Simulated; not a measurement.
# GaP (F-43m): a many-body input that goes wrong, and its mend

What is wrong with this input for GaP (F-43m)?

Method: G0W0 on PBE, plane waves, PAW.

### Step 1. Set-up

Symmetry: F-43m, No. 216, cubic system. The conventional cell has a = 5.451 Å, b = 5.451 Å, c = 5.451 Å, α = 90.00°, β = 90.00°, γ = 90.00°. Nearest to Ga lie 4 P at 2.36 Å. Nearest to P lie 4 Ga at 2.36 Å. Farther neighbours are not listed.

The cell and positions come from the Crystallography Open Database and are kept as given unless a step says otherwise. The default PAW set here is soft_2. Its files were made with PBE.

### Step 2. First try

File input.yaml:

```yaml
crystal:
  lattice:
    - [0.0, 2.72525, 2.72525]
    - [2.72525, 0.0, 2.72525]
    - [2.72525, 2.72525, 0.0]
  atoms:
    - { symbol: Ga, position: [0.0, 0.0, 0.0] }
    - { symbol: P, position: [0.25, 0.25, 0.25] }
kpoints:
  mp_grid: { grid: [4, 4, 4] }
hamiltonian:
  xc: pbe
scf:
  occupations: { method: fixed }
gw:
  n_empty_bands: 4
  ecut_chi: 40
  qp_bands: [v2, c2]
  qp_kpoints: band_edges
  screening: { model: contour_deformation }
```

Started as:

```sh
dft run input.yaml --threads 2 --pin off --max-ram 92160MiB --backend cuda --events-out ev --progress --plain --runs-dir out --devices 1 --max-vram 13GiB  # rebuilt from the run's record
```

Numbers of over 12 decimals in the logs are rounded to 6 here.

What it wrote:

```text
GPUs: using 1 of 1 available (devices: 1).
Engine: dft, x86_64-unknown-linux-gnu
Pseudopotentials: kind: paw
Pseudopotential: Ga, paw, valence charge 13, recommended cutoff 420 eV (normal), Ga.paw
Pseudopotential: P, paw, valence charge 5, recommended cutoff 420 eV (normal), P.paw
Functional definition: PBE
  parameter kappa = 0.804
  parameter beta = 0.066725
  exchange = pbe_x(kappa = kappa, mu = beta*pi^2/3)
  correlation = pbe_c(beta = beta)
device memory: the entry about to start is reckoned to put 0.6 GiB on a device that reports 47.4 GiB free (of which the cap on the GPU budget leaves the run 13.0 GiB)
GPU FFT provider: cuFFT
GPU libraries: cuBLAS 13.8.2, cuFFT 12.4.0, cuSOLVER 12.3.4
Crystal: 2 atoms, lattice volume = 40.481 Å³
Basis set: ecut = 420 eV, 749 PW (Γ)
Bands: 13, of which v1, the nominal top of the filled ones, is band 9 counted from 1 (8 counted from 0)
Symmetry: 24 space group operations
Space group: F-43m (ITA 216), of the structure as read, at distance tolerance 3.4e-5 Å
k-points: 8 of 64 (time reversal used)
Non-local potential: Ga, projectors of the file, l = 0: 2, l = 1: 2, l = 2: 3, l = 3: 1
Non-local potential: P, projectors of the file, l = 0: 2, l = 1: 2, l = 2: 2
PAW form: soft (Blöchl's): semilocal exchange-correlation on the pseudo side does not see the compensation charge
PAW one-centre angular grid: Ga, 590 points (default); XC on 64 Gauss nodes
PAW one-centre angular grid: P, 110 points (default); XC on 64 Gauss nodes
Initial density: superposition of atomic densities (neutral atoms: chi_scale 0, normalization atom), corrected by the library's trained network
Initial wavefunctions: pseudopotential atomic-orbital guess
GPU buffer pool allocated for 19683 grid points (all kernels)
GPU transforms: local potential and band sums: pruned to the plane-wave sphere, on 25×25×25
Functional: x = pbe(κ = 0.804, μ = 0.219515), c = pbe(β = 0.066725)
SCF iter   1: F=—  HF=-4539.409009 eV  |F-HF|=—  |Δ(HF+E_count)|=         —  Δρ=1.83e-3  dr2=8.23e-4  ethr=1.77e-3  ⟨swp⟩=5.0  Hψ=552  notcnv=0  defer=13
preconditioner: auto → none  [insulator: Δε(μ)=1.644 eV  Ē_g=15.445 eV  n_scr=14 (ndim 8)  ℏωp=24.8 eV  f_vac=0.011  ε∞_Penn≈3.6]
SCF iter   2: F=—  HF=-4539.408137 eV  |F-HF|=—  |Δ(HF+E_count)|=   8.72e-4  Δρ=8.44e-4  dr2=1.66e-4  ethr=4.57e-6  ⟨swp⟩=2.8  Hψ=275  notcnv=0  defer=12
SCF iter   3: F=—  HF=-4539.408041 eV  |F-HF|=—  |Δ(HF+E_count)|=   9.56e-5  Δρ=3.05e-4  dr2=1.91e-5  ethr=9.21e-7  ⟨swp⟩=2.0  Hψ=192  notcnv=0  defer=12
SCF iter   4: F=—  HF=-4539.408057 eV  |F-HF|=—  |Δ(HF+E_count)|=   1.59e-5  Δρ=1.28e-4  dr2=3.40e-6  ethr=1.06e-7  ⟨swp⟩=2.5  Hψ=137  notcnv=0  defer=8
SCF iter   5: F=—  HF=-4539.408063 eV  |F-HF|=—  |Δ(HF+E_count)|=   5.77e-6  Δρ=2.99e-5  dr2=1.96e-7  ethr=1.89e-8  ⟨swp⟩=2.9  Hψ=175  notcnv=0  defer=9
SCF iter   6: F=-4539.408063 eV  HF=-4539.408063 eV  |F-HF|=4.38e-9  |Δ(HF+E_count)|=   8.71e-8  Δρ=9.97e-6  dr2=1.94e-8  ethr=5.56e-10  ⟨swp⟩=6.4  Hψ=528  notcnv=0
SCF 1 converged in 6 iterations: F = -4539.408063 eV  dr2 = 1.94e-8
[...]
device memory: the entry about to start is reckoned to put 0.9 GiB on a device that reports 46.9 GiB free (of which the cap on the GPU budget leaves the run 13.0 GiB)
NSCF: frozen V_eff on 8 k-points
[...]
device memory: the entry about to start is reckoned to put 0.5 GiB on a device that reports 48.6 GiB free (of which the cap on the GPU budget leaves the run 13.0 GiB)
NSCF: frozen V_eff on 8 k-points
G₀W₀ screening: q 1/8
[... further progress lines ...]
device memory: the entry about to start is reckoned to put 0.3 GiB on a device that reports 49.0 GiB free (of which the cap on the GPU budget leaves the run 13.0 GiB)
NSCF: frozen V_eff on 1 k-points
SCF converged after 6 iterations
Free energy (F): -4539.408063 eV
Harris-Foulkes:  -4539.408063 eV  (|F-HF|=4.38e-9)
Internal energy: -4539.408063 eV  (E = F + TS)
E sigma→0 (E₀):  -4539.408063 eV
Fermi energy:    7.131628 eV
--- Per-component energies (eV) ---
  E_band       = -57.820638
  E_kinetic    = 186.778748
  E_local      = -2201.177298  (includes V_loc(G=0)·N_el)
  E_nonlocal   = 459.085496
  E_hartree    = 1018.098864
  E_xc         = -130.813253
  E_vxc        = -119.085699  (∫ρ·V_xc dr)
  E_paw        = -2558.735572  (= ΣΔE_a)
  E_vpaw       = -419.612490  (= ΣTr[D̂ρ^β])
  E_aug_tail   = -0.000104  (compensation charges beyond the density's cutoff)
  E_ewald      = -1312.644944
  E_smearing   = -0.000000  (= −TS)
  E_closure    = 0.000000  (closes the sum)
  Σ components = -4539.408063   (vs F -4539.408063, Δ=0.00e0)
--- Band table (eV; the first three rows and the last of 8) ---
  k-point 0: bands = [... 5 lower, -5.3690, 7.1316, 7.1316, 7.1316, 8.9509, 10.9864, 10.9864, 10.9864]
  k-point 1: bands = [... 5 lower, -4.5925, 3.2440, 6.4645, 6.4645, 9.2706, 11.8439, 11.8439, 13.4732]
  k-point 2: bands = [... 5 lower, -3.2973, 0.4779, 6.0070, 6.0070, 8.7872, 11.8176, 11.8176, 15.3976]
  k-point 7: bands = [... 5 lower, -2.2986, 0.5580, 3.5434, 3.6948, 11.8190, 11.9815, 13.2063, 13.2586]
--- G₀W₀: contour deformation, 5 samples at zero and on the imaginary axis and 2 off it, 64 q-points, 4 empty bands' worth ---
  eigenvalues of the whole cell's RPA ε∞ on this k-mesh (on a slab, of 1 + 4πα/V) = 18.7603, 18.7603, 18.7603; static W/v taken at q = 0 is 0.053304
  gw.qp_kpoints: band_edges: 6 of 8 stored k-points solved, in 1 pass; an edge of the gap read off the rows below is read off those points alone
    valence top: of the k-points left out ik 5 came nearest to being solved in a further pass, in band 9 (counted from 1, as in the quasiparticle table): it holds the edge there only if its correction is more favourable than any solved in that band by at least 1.209 eV; those differ by 0.450 eV
    conduction bottom: of the k-points left out ik 4 came nearest to being solved in a further pass, in band 10 (counted from 1, as in the quasiparticle table): it holds the edge there only if its correction is more favourable than any solved in that band by at least 0.810 eV; those differ by 0.742 eV
  `?` marks the rows in doubt; gw_qp.tsv's column doubts and the gw_qp event give each row's grounds
    ik  band        ε_KS         Σx   Σc(E_QP)       V_xc       Z   E_QP_lin       E_QP  E_QP is
     0     8      7.1316   -17.4010     2.7556   -15.3972  0.7892     7.8770     7.8834  root
     0     9      7.1316   -17.4010     2.7556   -15.3972  0.7892     7.8770     7.8834  root
     0    10      8.9509   -10.4869    -2.8789   -15.2509  0.8011    10.8984    10.8360  root
     0    11     10.9864    -7.3573    -2.9156   -12.0189  0.7995    12.8266    12.7324  root
     1     8      6.4645   -16.8948     2.8327   -14.7184  0.7824     7.1153     7.1208  root
     1     9      6.4645   -16.8948     2.8327   -14.7184  0.7824     7.1153     7.1208  root
     1    10      9.2706    -8.9947    -2.8147   -13.5195  0.8025    11.0544    10.9806  root
     1    11     11.8439    -7.3997    -3.1001   -12.3000  0.7863    13.7348    13.6441  root ?
     2     8      6.0070   -16.7865     2.9696   -14.3988  0.7760     6.5840     6.5889  root
     2     9      6.0070   -16.7865     2.9696   -14.3988  0.7760     6.5840     6.5889  root
     2    10      8.7872    -9.1518    -2.7318   -13.4945  0.8040    10.4510    10.3981  root
     2    11     11.8176    -6.9471    -3.0372   -11.7604  0.7887    13.6625    13.5937  root
     3     8      5.4394   -16.3264     3.0293   -13.8093  0.7695     5.9474     5.9516  root
     3     9      5.4394   -16.3264     3.0293   -13.8093  0.7695     5.9474     5.9516  root
     3    10      9.2883    -7.4163    -2.6900   -11.5859  0.8069    10.8097    10.7678  root
[...]
6    10      8.7605    -6.7647    -2.6636   -10.5714  0.8134     9.9236     9.9036  root
     6    11      8.9346    -7.7768    -2.6577   -11.8723  0.8070    10.4094    10.3724  root
     7     8      3.5434   -15.8077     3.4520   -12.5791  0.7453     3.7667     3.7668  root
     7     9      3.6948   -15.0892     3.3062   -12.0852  0.7359     3.9951     3.9970  root
     7    10     11.8190    -7.2995    -2.9093   -11.7704  0.7951    13.4269    13.3806  root
     7    11     11.9815    -8.8360    -3.3492   -14.2934  0.7961    14.2272    14.0898  root ?
```

The job ended after 3.4 s (1 × NVIDIA H100 80GB HBM3 (shared by 6 runs) with 2 threads of AMD EPYC 7R13 (Zen 3), shared host; peak memory 1 GiB; 4.5 s of CPU time).

The column dr2 measures how far the density is from self-consistency, as an energy; F and HF (Harris–Foulkes) agree once it is small.

**What went wrong?**

The run ended normally, though the input holds a fault or crude settings.

The fault: four empty bands in G0W0. The sums over empty states are cut off almost at the gap, so screening and correlation are far from complete.

It printed a gap of 2.02 eV, which is an artefact of the settings.

### Step 3. A better input

Now the one-shot GW correction: screening in the RPA, then the self-energy of the levels asked for.

Edit input.yaml of step 2 so:

```diff
@@ -9,3 +9,3 @@
 kpoints:
-  mp_grid: { grid: [4, 4, 4] }
+  mp_grid: { grid: [6, 6, 6] }
 hamiltonian:
@@ -15,4 +15,4 @@
 gw:
-  n_empty_bands: 4
-  ecut_chi: 40
+  n_empty_bands: 120
+  ecut_chi: 120
   qp_bands: [v2, c2]
```

What it wrote:

```text
GPUs: using 1 of 1 available (devices: 1).
[...]
GPU FFT provider: cuFFT
GPU libraries: cuBLAS 13.8.2, cuFFT 12.4.0, cuSOLVER 12.3.4
Crystal: 2 atoms, lattice volume = 40.481 Å³
Basis set: ecut = 420 eV, 749 PW (Γ)
Bands: 13, of which v1, the nominal top of the filled ones, is band 9 counted from 1 (8 counted from 0)
Symmetry: 24 space group operations
[...]
k-points: 16 of 216 (time reversal used)
[...]
GPU buffer pool allocated for 19683 grid points (all kernels)
[...]
SCF iter   1: F=—  HF=-4539.535097 eV  |F-HF|=—  |Δ(HF+E_count)|=         —  Δρ=1.41e-3  dr2=8.77e-4  ethr=1.77e-3  ⟨swp⟩=4.9  Hψ=1113  notcnv=0  defer=27
[...]
SCF iter   7: F=-4539.534179 eV  HF=-4539.534179 eV  |F-HF|=5.06e-9  |Δ(HF+E_count)|=   8.47e-9  Δρ=5.15e-6  dr2=4.73e-9  ethr=5.56e-10  ⟨swp⟩=6.5  Hψ=977  notcnv=0
SCF 1 converged in 7 iterations: F = -4539.534179 eV  dr2 = 4.73e-9
[...]
0     8      7.0923   -17.1451     1.2318   -15.3974  0.7655     6.5735     6.5764  root
     0     9      7.0923   -17.1451     1.2318   -15.3974  0.7655     6.5735     6.5764  root
     0    10      8.9192   -10.7830    -4.1215   -15.2486  0.7783     9.2646     9.2633  root
     0    11     10.9731    -7.4617    -4.3468   -12.0235  0.7731    11.1888    11.1881  root
     1     8      6.7210   -16.8281     1.3210   -14.9763  0.7642     6.1868     6.1901  root
     1     9      6.7210   -16.8281     1.3210   -14.9763  0.7642     6.1868     6.1901  root
     1    10      9.5048    -9.4840    -4.1323   -13.9025  0.7772     9.7919     9.7910  root
     1    11     11.5213    -7.5906    -4.5204   -12.3376  0.7660    11.7487    11.7479  root
[...]
12     8      4.4071   -16.0064     2.2095   -13.1652  0.7421     3.7677     3.7755  root
    12     9      4.4071   -16.0064     2.2095   -13.1652  0.7421     3.7677     3.7755  root
    12    10      8.7432    -6.9016    -3.7351   -10.5886  0.7928     8.6952     8.6952  root
    12    11      8.9127    -7.9321    -3.8481   -11.8951  0.7851     9.0277     9.0275  root
[key lines of the parts left out:]
SCF converged after 7 iterations
Free energy (F): -4539.534179 eV
Fermi energy:    7.092276 eV
```

It took 11 s on 1 × NVIDIA H100 80GB HBM3 (shared by 6 runs) with 2 threads; peak memory 1.1 GiB; 16 s of CPU time.

This step gave:

```yaml
bands_summed: 129
rpa_eps_infinity_on_this_mesh_eigenvalues: 12.17, 12.17, 12.17
plane_waves_in_the_screening_matrix: 113
q_points_in_the_mesh: 216
g0w0_gap_on_the_mesh: 2.119 eV
k_of_the_valence_top: 0, 0, 0
k_of_the_conduction_bottom: 0, -0.5, -0.5
starting_gap_on_the_mesh: 1.651 eV
z_at_the_valence_top: 0.7655
z_at_the_conduction_bottom: 0.7928
least_direct_g0w0_gap_on_the_computed_points: 2.687 eV
```

The gap on the mesh goes from 1.65 eV to 2.12 eV, a correction of +0.47 eV. Between the two edge states, bare exchange in place of the xc potential would open the gap by 5.43 eV, and correlation takes back 4.97 eV.

### Step 4. Results

| Item | Value |
| --- | --- |
| first try | converged after 3.4 s |
| better run | G0W0 gap on the mesh 2.12 eV (6×6×6 mesh, 120 empty bands, screening to 120 eV) |

In words: The second run differs in: mesh, empty bands and screening cutoff (eV). Bands and cutoff are finite, so the gap is not at the basis limit. The miss can reach some tenths of an eV and take either sign; the mesh is an error of its own. The many-body steps are scalar-relativistic: spin-orbit coupling is not in them.

[Paths, hosts, dates, memory and timing lines, banners, echoed tables and standing remarks are left out of the program output.]

[Logs are printed without paths, hosts, clocks, repeated set-up lines and the standing remarks that a program may print on its own settings, such as how far it seeks lower states.]

[Runs of the session that timed out or met a known fault of the program may be left out.]

[Cells called generated may have been cut or substituted from an entry of the Crystallography Open Database or the Materials Project.]

[Hosts, paths, dates, database ids (printed as entryN), source tags and the programs' standing remarks are cut or masked in the printed files.]
